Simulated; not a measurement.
## Optical response of ZnH2S2 (model structure)

Wanted: where ZnH2S2 (model structure) starts to absorb, how strongly, and its refractive index. The structure is a model built here, which may or may not match a known phase. It was built so: All Mn replaced by Zn and O replaced by S in the P-3m1 structure of MnH2O2.

Calculated with an electronic-structure code; DFT, PBE, plane-wave PAW, default files, scalar-relativistic, independent-particle optical response without local fields.

### 1. Starting point

It takes space group P-3m1 (No. 164, trigonal). The conventional cell has a = 3.786 Å, b = 3.786 Å, c = 5.219 Å, α = 90.00°, β = 90.00°, γ = 120.00°. Nearest to Zn lie 6 S at 2.48 Å. Nearest to S lie 1 H at 1.15 Å and 3 Zn at 2.48 Å. Nearest to H lie 1 S at 1.15 Å. All Mn replaced by Zn and O replaced by S in the P-3m1 structure of MnH2O2. Farther neighbours and most contacts between anions are not listed.

### 2. Relaxation

Spectra hang on bond lengths, so the cell is first brought to its minimum.

This step: DFT, PBE, plane-wave PAW, default files, scalar-relativistic, relaxation.

input.yaml

```yaml
crystal:
  lattice:
    - [3.78581081, 0.0, 0.0]
    - [-1.89290541, 3.27860834, 0.0]
    - [0.0, 0.0, 5.21859459]
  atoms:
    - { symbol: Zn, position: [0.0, 0.0, 0.0] }
    - { symbol: S, position: [0.66666667, 0.33333333, 0.774] }
    - { symbol: S, position: [0.33333333, 0.66666667, 0.226] }
    - { symbol: H, position: [0.66666667, 0.33333333, 0.554] }
    - { symbol: H, position: [0.33333333, 0.66666667, 0.446] }
kpoints:
  mp_grid: { grid: [7, 7, 5] }
scf:
  occupations: { method: fermi_dirac, width: 0.05 }
hamiltonian:
  xc: pbe
  pseudopotentials: { kind: paw }
output:
  forces: true
  stress: true
relax:
  f_tol: 0.02
  max_steps: 50
  cell: {}
```

Started as:

```
$ dft run input.yaml --threads 2 --pin off --max-ram 5120MiB --backend cpu --events-out ev --progress --plain --runs-dir out
```

Numbers of over 12 decimals in the logs are rounded to 6 here.

The program printed:

```text
Engine: dft, aarch64-unknown-linux-gnu
Pseudopotentials: kind: paw
Pseudopotential: Zn, paw, valence charge 12, recommended cutoff 420 eV (normal), Zn.paw
Pseudopotential: S, paw, valence charge 6, recommended cutoff 420 eV (normal), S.paw
Pseudopotential: H, paw, valence charge 1, recommended cutoff 420 eV (normal), H.paw
Functional definition: PBE
  parameter kappa = 0.804
  parameter beta = 0.066725
  exchange = pbe_x(kappa = kappa, mu = beta*pi^2/3)
  correlation = pbe_c(beta = beta)
Crystal: 5 atoms, lattice volume = 64.774 Å³
Basis set: ecut = 420 eV, 1265 PW (Γ), exchange–correlation on 54×54×72 points (8 copies of the dense FFT grid, shifted against one another)
Bands: 18, of which v1, the nominal top of the filled ones, is band 13 counted from 1 (12 counted from 0)
Symmetry: 12 space group operations
Space group: P-3m1 (ITA 164), of the structure as read, at distance tolerance 4.0e-5 Å
k-points: 32 of 245
Non-local potential: Zn, projectors of the file, l = 0: 2, l = 1: 2, l = 2: 3, l = 3: 1
Non-local potential: S, projectors of the file, l = 0: 2, l = 1: 2, l = 2: 2
Non-local potential: H, projectors of the file, l = 0: 2, l = 1: 1
PAW form: soft (Blöchl's): semilocal exchange-correlation on the pseudo side does not see the compensation charge
PAW one-centre angular grid: Zn, 590 points (default); XC on 64 Gauss nodes
PAW one-centre angular grid: S, 110 points (default); XC on 64 Gauss nodes
PAW one-centre angular grid: H, 110 points (default); XC on 64 Gauss nodes
Initial density: superposition of atomic densities (neutral atoms: chi_scale 0, normalization atom), corrected by the library's trained network
Initial wavefunctions: pseudopotential atomic-orbital guess
Functional: x = pbe(κ = 0.804, μ = 0.219515), c = pbe(β = 0.066725)
SCF iter   1: F=—  HF=-5154.444484 eV  |F-HF|=—  |Δ(HF+E_count)|=         —  Δρ=3.69e-3  dr2=5.34e-3  ethr=1.77e-3  ⟨swp⟩=5.8  Hψ=3221  notcnv=0
preconditioner: auto → Resta (q_TF=auto, 2.343 Å⁻¹)  ε∞=4.9  [insulator: Δε(μ)=2.859 eV  Ē_g=11.949 eV  σ=0.050 eV  W_gap=1.00  n_scr=20 (ndim 8)  ℏωp=23.5 eV  f_vac=0.021  D(μ)=0.00/eV (n_scr^D=0)  ε∞_Penn≈4.9]
SCF iter   2: F=—  HF=-5154.439551 eV  |F-HF|=—  |Δ(HF+E_count)|=   4.93e-3  Δρ=1.30e-3  dr2=7.33e-4  ethr=2.06e-5  ⟨swp⟩=2.0  Hψ=1294  notcnv=0  defer=7
SCF iter   3: F=—  HF=-5154.438950 eV  |F-HF|=—  |Δ(HF+E_count)|=   6.02e-4  Δρ=9.27e-4  dr2=4.08e-4  ethr=2.82e-6  ⟨swp⟩=2.0  Hψ=874  notcnv=0  defer=7
SCF iter   4: F=—  HF=-5154.439092 eV  |F-HF|=—  |Δ(HF+E_count)|=   1.42e-4  Δρ=1.73e-4  dr2=1.59e-5  ethr=1.57e-6  ⟨swp⟩=2.0  Hψ=874  notcnv=0  defer=7
SCF iter   5: F=—  HF=-5154.439068 eV  |F-HF|=—  |Δ(HF+E_count)|=   2.38e-5  Δρ=5.62e-5  dr2=2.54e-6  ethr=6.10e-8  ⟨swp⟩=2.0  Hψ=906  notcnv=0  defer=8
SCF iter   6: F=—  HF=-5154.439070 eV  |F-HF|=—  |Δ(HF+E_count)|=   1.79e-6  Δρ=2.16e-5  dr2=2.66e-7  ethr=9.77e-9  ⟨swp⟩=2.1  Hψ=946  notcnv=0  defer=8
SCF iter   7: F=-5154.439070 eV  HF=-5154.439070 eV  |F-HF|=6.10e-9  |Δ(HF+E_count)|=   6.95e-8  Δρ=8.69e-6  dr2=3.35e-8  ethr=3.85e-10  ⟨swp⟩=5.0  Hψ=2105  notcnv=0
SCF 1 converged in 7 iterations: F = -5154.439070 eV  dr2 = 3.35e-8
  greatest PAW one-centre occupation: 0.989 electrons in one spin orbital (limit 2), on the Zn atom at site 0 (counted from 0), in its partial waves of l = 2
relax step   1: F+E_penalty+E_count = -5154.43907010 eV  Δ(F+E_penalty+E_count) = +0.000e0 eV  max|allowed force component| = 8.698e0 eV/Å  Δτ_max = 0.0000 Å  P = +22.783 GPa  Ω = 64.774 Å³  (7 SCF iters, dr2 threshold 1.00e-7 eV, accepted)
Crystal: 5 atoms, lattice volume = 70.857 Å³
Basis set: ecut = 420 eV, 1375 PW (Γ), exchange–correlation on 54×54×72 points (8 copies of the dense FFT grid, shifted against one another)
Initial density: handed on by an earlier stage of this run
Initial wavefunctions: those handed on with the density
iter 1 solved again at ethr=6.51e-4 eV; its pass at ethr=3.10e-3 eV (dr2=1.69e-1 eV) is discarded
SCF iter   1: F=—  HF=-5155.834781 eV  |F-HF|=—  |Δ(HF+E_count)|=         —  Δρ=1.83e-2  dr2=1.69e-1  ethr=6.51e-4  ⟨swp⟩=1.0  Hψ=4181  notcnv=0
preconditioner: auto → Resta (q_TF=auto, 2.308 Å⁻¹)  ε∞=4.8  [insulator: Δε(μ)=2.665 eV  Ē_g=11.497 eV  σ=0.050 eV  W_gap=1.00  n_scr=22 (ndim 8)  ℏωp=22.5 eV  f_vac=0.041  D(μ)=0.00/eV (n_scr^D=0)  ε∞_Penn≈4.8]
SCF iter   2: F=—  HF=-5155.791256 eV  |F-HF|=—  |Δ(HF+E_count)|=   4.35e-2  Δρ=8.72e-3  dr2=3.64e-2  ethr=6.48e-4  ⟨swp⟩=2.1  Hψ=769  notcnv=0
SCF iter   3: F=—  HF=-5155.782629 eV  |F-HF|=—  |Δ(HF+E_count)|=   8.63e-3  Δρ=1.28e-3  dr2=2.19e-3  ethr=1.40e-4  ⟨swp⟩=2.1  Hψ=1144  notcnv=0
SCF iter   4: F=—  HF=-5155.783094 eV  |F-HF|=—  |Δ(HF+E_count)|=   4.64e-4  Δρ=1.54e-3  dr2=9.82e-4  ethr=8.42e-6  ⟨swp⟩=2.0  Hψ=998  notcnv=0  defer=1
SCF iter   5: F=—  HF=-5155.782689 eV  |F-HF|=—  |Δ(HF+E_count)|=   4.04e-4  Δρ=2.98e-4  dr2=7.68e-5  ethr=3.78e-6  ⟨swp⟩=2.0  Hψ=1076  notcnv=0  defer=1
SCF iter   6: F=—  HF=-5155.782822 eV  |F-HF|=—  |Δ(HF+E_count)|=   1.32e-4  Δρ=1.21e-4  dr2=1.62e-5  ethr=2.95e-7  ⟨swp⟩=2.0  Hψ=1006  notcnv=0  defer=1
SCF iter   7: F=—  HF=-5155.782835 eV  |F-HF|=—  |Δ(HF+E_count)|=   1.33e-5  Δρ=3.38e-5  dr2=1.11e-6  ethr=6.25e-8  ⟨swp⟩=2.2  Hψ=906  notcnv=0  defer=1
SCF iter   8: F=-5155.782837 eV  HF=-5155.782837 eV  |F-HF|=2.83e-8  |Δ(HF+E_count)|=   2.26e-6  Δρ=9.43e-6  dr2=1.09e-7  ethr=1.92e-9  ⟨swp⟩=5.0  Hψ=2266  notcnv=0
SCF 2 converged in 8 iterations: F = -5155.782837 eV  dr2 = 1.09e-7
relax step   2: F+E_penalty+E_count = -5155.78283727 eV  Δ(F+E_penalty+E_count) = -1.344e0 eV  max|allowed force component| = 3.239e0 eV/Å  Δτ_max = 0.0585 Å  P = +8.796 GPa  Ω = 70.857 Å³  energy of the carried Pulay correction = -5.158e-3 eV  (8 SCF iters, dr2 threshold 5.00e-7 eV, accepted)
Crystal: 5 atoms, lattice volume = 74.982 Å³
Basis set: ecut = 420 eV, 1507 PW (Γ), exchange–correlation on 54×54×72 points (8 copies of the dense FFT grid, shifted against one another)
iter 1 solved again at ethr=1.94e-4 eV; its pass at ethr=3.10e-3 eV (dr2=5.05e-2 eV) is discarded
SCF iter   1: F=—  HF=-5156.121899 eV  |F-HF|=—  |Δ(HF+E_count)|=         —  Δρ=9.38e-3  dr2=5.13e-2  ethr=1.94e-4  ⟨swp⟩=1.0  Hψ=4051  notcnv=0
preconditioner: auto → Resta (q_TF=auto, 2.287 Å⁻¹)  ε∞=4.8  [insulator: Δε(μ)=2.425 eV  Ē_g=11.184 eV  σ=0.050 eV  W_gap=1.00  n_scr=22 (ndim 8)  ℏωp=21.9 eV  f_vac=0.042  D(μ)=0.00/eV (n_scr^D=0)  ε∞_Penn≈4.8]
SCF iter   2: F=—  HF=-5156.108108 eV  |F-HF|=—  |Δ(HF+E_count)|=   1.38e-2  Δρ=4.75e-3  dr2=1.32e-2  ethr=1.94e-4  ⟨swp⟩=2.1  Hψ=680  notcnv=0
SCF iter   3: F=—  HF=-5156.104754 eV  |F-HF|=—  |Δ(HF+E_count)|=   3.35e-3  Δρ=6.89e-4  dr2=7.14e-4  ethr=5.09e-5  ⟨swp⟩=2.0  Hψ=1133  notcnv=0
SCF iter   4: F=—  HF=-5156.104837 eV  |F-HF|=—  |Δ(HF+E_count)|=   8.32e-5  Δρ=7.98e-4  dr2=2.80e-4  ethr=2.74e-6  ⟨swp⟩=2.0  Hψ=928  notcnv=0
SCF iter   5: F=—  HF=-5156.104605 eV  |F-HF|=—  |Δ(HF+E_count)|=   2.32e-4  Δρ=1.77e-4  dr2=3.14e-5  ethr=1.08e-6  ⟨swp⟩=2.0  Hψ=944  notcnv=0
SCF iter   6: F=—  HF=-5156.104625 eV  |F-HF|=—  |Δ(HF+E_count)|=   2.02e-5  Δρ=8.23e-5  dr2=5.88e-6  ethr=1.21e-7  ⟨swp⟩=2.0  Hψ=1014  notcnv=0
SCF iter   7: F=—  HF=-5156.104629 eV  |F-HF|=—  |Δ(HF+E_count)|=   3.96e-6  Δρ=2.15e-5  dr2=5.00e-7  ethr=2.26e-8  ⟨swp⟩=2.5  Hψ=958  notcnv=0
SCF iter   8: F=-5156.104630 eV  HF=-5156.104630 eV  |F-HF|=1.06e-8  |Δ(HF+E_count)|=   7.95e-7  Δρ=5.47e-6  dr2=3.32e-8  ethr=1.92e-9  ⟨swp⟩=5.0  Hψ=2271  notcnv=0
SCF 3 converged in 8 iterations: F = -5156.104630 eV  dr2 = 3.32e-8
relax step   3: F+E_penalty+E_count = -5156.10462999 eV  Δ(F+E_penalty+E_count) = -3.218e-1 eV  max|allowed force component| = 1.100e0 eV/Å  Δτ_max = 0.0089 Å  P = +2.051 GPa  Ω = 74.982 Å³  energy of the carried Pulay correction = -8.402e-3 eV  (8 SCF iters, dr2 threshold 5.00e-7 eV, accepted)
[... from here on, the SCF cycles and remarks between the steps are left out ...]
relax step   4: F+E_penalty+E_count = -5156.12623732 eV  Δ(F+E_penalty+E_count) = -2.161e-2 eV  max|allowed force component| = 3.055e-1 eV/Å  Δτ_max = 0.1224 Å  P = +0.644 GPa  Ω = 80.149 Å³  energy of the carried Pulay correction = -1.221e-2 eV  (7 SCF iters, dr2 threshold 5.00e-7 eV, accepted)
relax step   5: F+E_penalty+E_count = -5156.15318247 eV  Δ(F+E_penalty+E_count) = -2.695e-2 eV  max|allowed force component| = 2.717e-2 eV/Å  Δτ_max = 0.0466 Å  P = -0.026 GPa  Ω = 78.940 Å³  energy of the carried Pulay correction = -1.134e-2 eV  (7 SCF iters, dr2 threshold 5.00e-7 eV, accepted)
relax step   6: F+E_penalty+E_count = -5156.15435394 eV  Δ(F+E_penalty+E_count) = -1.171e-3 eV  max|allowed force component| = 2.832e-2 eV/Å  Δτ_max = 0.0113 Å  P = -0.065 GPa  Ω = 79.200 Å³  energy of the carried Pulay correction = -1.153e-2 eV  (5 SCF iters, dr2 threshold 5.00e-7 eV, accepted)
relax step   7: F+E_penalty+E_count = -5156.15462481 eV  Δ(F+E_penalty+E_count) = -2.709e-4 eV  max|allowed force component| = 1.011e-2 eV/Å  Δτ_max = 0.0153 Å  P = -0.023 GPa  Ω = 79.519 Å³  energy of the carried Pulay correction = -1.176e-2 eV  (6 SCF iters, dr2 threshold 7.34e-8 eV, accepted)
relax step   8: F+E_penalty+E_count = -5156.17267023 eV  Δ(F+E_penalty+E_count) = -1.805e-2 eV  max|allowed force component| = 7.642e-3 eV/Å  Δτ_max = 0.0000 Å  P = +0.148 GPa  Ω = 79.519 Å³  stress off target by 3.57e-1 GPa  SCF on the basis re-selected at this cell (its energy is not comparable with the rows above)  (8 SCF iters)
relax step   9: F+E_penalty+E_count = -5156.17474060 eV  Δ(F+E_penalty+E_count) = -2.070e-3 eV  max|allowed force component| = 8.016e-3 eV/Å  Δτ_max = 0.0355 Å  P = +0.191 GPa  Ω = 80.594 Å³  energy of the carried Pulay correction = -5.338e-4 eV  (6 SCF iters, dr2 threshold 3.18e-7 eV, accepted)
relax step  10: F+E_penalty+E_count = -5156.17533484 eV  Δ(F+E_penalty+E_count) = -5.942e-4 eV  max|allowed force component| = 1.804e-2 eV/Å  Δτ_max = 0.0378 Å  P = +0.131 GPa  Ω = 82.019 Å³  energy of the carried Pulay correction = -1.283e-3 eV  (6 SCF iters, dr2 threshold 2.04e-7 eV, accepted)
relax step  11: F+E_penalty+E_count = -5156.17518866 eV  Δ(F+E_penalty+E_count) = +1.462e-4 eV  max|allowed force component| = 3.002e-2 eV/Å  Δτ_max = 0.0061 Å  P = -0.062 GPa  Ω = 82.490 Å³  energy of the carried Pulay correction = -1.545e-3 eV  (6 SCF iters, dr2 threshold 1.09e-7 eV, accepted)
relax step  12: F+E_penalty+E_count = -5156.17512212 eV  Δ(F+E_penalty+E_count) = +6.654e-5 eV  max|allowed force component| = 8.544e-4 eV/Å  Δτ_max = 0.0088 Å  P = -0.002 GPa  Ω = 82.755 Å³  energy of the carried Pulay correction = -1.686e-3 eV  (6 SCF iters, dr2 threshold 5.63e-8 eV, accepted)
iter 1 solved again at ethr=2.47e-7 eV; its pass at ethr=3.10e-3 eV (dr2=6.42e-5 eV) is discarded
SCF iter   1: F=—  HF=-5156.172448 eV  |F-HF|=—  |Δ(HF+E_count)|=         —  Δρ=3.98e-4  dr2=4.10e-6  ethr=2.47e-7  ⟨swp⟩=3.2  Hψ=4709  notcnv=0
preconditioner: auto → Resta (q_TF=auto, 2.250 Å⁻¹)  ε∞=4.6  [insulator: Δε(μ)=2.236 eV  Ē_g=10.989 eV  σ=0.050 eV  W_gap=1.00  n_scr=22 (ndim 8)  ℏωp=20.8 eV  f_vac=0.087  D(μ)=0.00/eV (n_scr^D=0)  ε∞_Penn≈4.6]
SCF iter   2: F=—  HF=-5156.175620 eV  |F-HF|=—  |Δ(HF+E_count)|=   3.17e-3  Δρ=2.08e-4  dr2=2.31e-6  ethr=1.58e-8  ⟨swp⟩=2.0  Hψ=1063  notcnv=0
SCF iter   3: F=—  HF=-5156.176783 eV  |F-HF|=—  |Δ(HF+E_count)|=   1.16e-3  Δρ=6.26e-5  dr2=1.64e-7  ethr=8.87e-9  ⟨swp⟩=2.0  Hψ=977  notcnv=0
SCF iter   4: F=—  HF=-5156.176911 eV  |F-HF|=—  |Δ(HF+E_count)|=   1.28e-4  Δρ=5.04e-6  dr2=1.19e-8  ethr=6.30e-10  ⟨swp⟩=2.0  Hψ=992  notcnv=0
SCF iter   5: F=—  HF=-5156.176911 eV  |F-HF|=—  |Δ(HF+E_count)|=   7.50e-8  Δρ=2.42e-6  dr2=2.87e-9  ethr=4.59e-11  ⟨swp⟩=2.1  Hψ=926  notcnv=0
SCF iter   6: F=—  HF=-5156.176911 eV  |F-HF|=—  |Δ(HF+E_count)|=   7.81e-8  Δρ=7.90e-7  dr2=4.92e-10  ethr=1.10e-11  ⟨swp⟩=2.0  Hψ=939  notcnv=0
SCF iter   7: F=-5156.176911 eV  HF=-5156.176911 eV  |F-HF|=1.14e-10  |Δ(HF+E_count)|=   1.42e-8  Δρ=1.53e-7  dr2=2.62e-11  ethr=1.00e-12  ⟨swp⟩=3.1  Hψ=2436  notcnv=0
SCF 13 converged in 7 iterations: F = -5156.176911 eV  dr2 = 2.62e-11
relax step  13: F+E_penalty+E_count = -5156.17691097 eV  Δ(F+E_penalty+E_count) = -1.789e-3 eV  max|allowed force component| = 7.203e-4 eV/Å  Δτ_max = 0.0000 Å  P = -0.003 GPa  Ω = 82.755 Å³  stress off target by 7.77e-3 GPa  SCF on the basis re-selected at this cell (its energy is not comparable with the rows above)  (7 SCF iters)
basis re-selected at this cell: Δ(F+E_penalty+E_count) = -1.789e-3 eV, ΔP = -0.001 GPa vs the last step (what re-selecting the basis moved, of the pressure what is left beyond the Pulay correction that the steps carried, after the strain that the cell walked since its last selection, with what the two solves' SCF thresholds leave and, on support functions, any second-order correction that the steps lacked; it is no m [...]
SCF converged after 7 iterations
Free energy (F): -5156.176911 eV
Harris-Foulkes:  -5156.176911 eV  (|F-HF|=1.14e-10)
Internal energy: -5156.176911 eV  (E = F + TS)
E sigma→0 (E₀):  -5156.176911 eV
Fermi energy:    4.292398 eV
--- Per-component energies (eV) ---
  E_band       = -63.083781
  E_kinetic    = 370.295663
  E_local      = -2816.243375  (includes V_loc(G=0)·N_el)
  E_nonlocal   = 677.556684
  E_hartree    = 1183.464018
  E_xc         = -347.450553
  E_vxc        = -247.486197  (∫ρ·V_xc dr)
  E_paw        = -3033.094690  (= ΣΔE_a)
  E_vpaw       = -414.131995  (= ΣTr[D̂ρ^β])
  E_aug_tail   = -0.002645  (compensation charges beyond the density's cutoff)
  E_ewald      = -1190.702014
  E_smearing   = -0.000000  (= −TS)
  E_closure    = 0.000000  (closes the sum)
  Σ components = -5156.176911   (vs F -5156.176911, Δ=0.00e0)
--- Forces (eV/Å), atoms counted from 1 ---
  atom   1  Zn     0.00000000     0.00000000     0.00000000
  atom   2  S     -0.00000000     0.00000000     0.00072030
  atom   3  S      0.00000000    -0.00000000    -0.00072030
  atom   4  H      0.00000000    -0.00000000     0.00042172
  atom   5  H     -0.00000000     0.00000000    -0.00042172
  max |Σ_I F_I| component: 9.27e-18 eV/Å
--- Stress (GPa, compression-positive) ---
       -0.007774       0.000000      -0.000000
        0.000000      -0.007774      -0.000000
       -0.000000      -0.000000       0.005131
  P = ⅓ Tr σ = -0.0035 GPa (-0.035 kbar)
--- Relaxed structure (11 steps of the walk, 11 accepted, 2 SCFs on fresh bases) ---
  F+E_penalty+E_count = -5156.17691097 eV   max|allowed force component| = 7.203e-4 eV/Å   (the final SCF, on the basis selected at the relaxed cell)
  cell:  # Å, volume = 82.7551 Å³
    - [3.902448, 2.97568965641863e-9, 6.533680625063135e-17]
    - [-1.951224, 3.379619, -3.2668403125315656e-17]
    - [9.006427433897045e-17, 0, 6.274654]
  atoms:
    - { symbol: Zn, position: [0, 0, -2.659296017055514e-19] }
    - { symbol: S, position: [0.666667, 0.333333, 0.808845] }
    - { symbol: S, position: [0.333333, 0.666667, 0.191155] }
    - { symbol: H, position: [0.666667, 0.333333, 0.592617] }
    - { symbol: H, position: [0.333333, 0.666667, 0.407383] }
```

Elapsed: 18 s, on 2 threads of Arm Neoverse V1, shared host; peak memory 0.38 GiB.

The steps of the relaxation:

| step | energy less that of the first step (eV) | largest force component (eV/Å) | pressure (GPa) | volume (Å³) |
| --- | --- | --- | --- | --- |
| 1 | 0.0000 | 8.6979 | 22.78 | 64.77 |
| 2 | -1.3438 | 3.2385 | 8.80 | 70.86 |
| 3 | -1.6656 | 1.0996 | 2.05 | 74.98 |
| 4 | -1.6872 | 0.3055 | 0.64 | 80.15 |
| 5 | -1.7141 | 0.0272 | -0.03 | 78.94 |
| 6 | -1.7153 | 0.0283 | -0.07 | 79.20 |
| 7 | -1.7156 | 0.0101 | -0.02 | 79.52 |
| 8* | -1.7336 | 0.0076 | 0.15 | 79.52 |
| 9 | -1.7357 | 0.0080 | 0.19 | 80.59 |
| 10 | -1.7363 | 0.0180 | 0.13 | 82.02 |
| 11 | -1.7361 | 0.0300 | -0.06 | 82.49 |
| 12 | -1.7361 | 0.0009 | 0.00 | 82.76 |
| 13* | -1.7378 | 0.0007 | 0.00 | 82.76 |

Relaxation steps marked * repeat the geometry before them on a plane-wave basis chosen anew for their cell, so energy and pressure can jump there.

The run keeps the 12 symmetry operations that it works with, so distortions that break them were not tested.

| cell as run | before | after | change |
| --- | --- | --- | --- |
| a (Å) | 3.786 | 3.902 | +3.1 % |
| b (Å) | 3.786 | 3.902 | +3.1 % |
| c (Å) | 5.219 | 6.275 | +20.2 % |
| volume (Å³/atom) | 12.95 | 16.55 | +27.8 % |

The atoms that moved most (Å, as changes of fractional coordinates times the final cell):

| atom | dx | dy | dz | length |
| --- | --- | --- | --- | --- |
| H5 | 0.000 | 0.000 | -0.242 | 0.242 |
| H4 | 0.000 | 0.000 | 0.242 | 0.242 |
| S3 | 0.000 | 0.000 | -0.219 | 0.219 |
| S2 | 0.000 | 0.000 | 0.219 | 0.219 |

Final coordinates:

```xyz
5
Lattice="3.9024 0.0000 0.0000 -1.9512 3.3796 0.0000 0.0000 0.0000 6.2747" Properties=species:S:1:pos:R:3 pbc="T T T"
Zn    0.0000    0.0000    0.0000
S     1.9512    1.1265    5.0752
S     0.0000    2.2531    1.1994
H     1.9512    1.1265    3.7185
H     0.0000    2.2531    2.5562
```

The relaxation ends with a largest force component of 7.2e-4 eV/Å and a pressure of 0.00 GPa.

(Part 1 of 3 ends here.)

[Logs are printed without paths, hosts, clocks, repeated set-up lines and the standing remarks that a program may print on its own settings, such as how far it seeks lower states.]

[Hosts, paths, dates, database ids (printed as entryN), source tags and the programs' standing remarks are cut or masked in the printed files.]
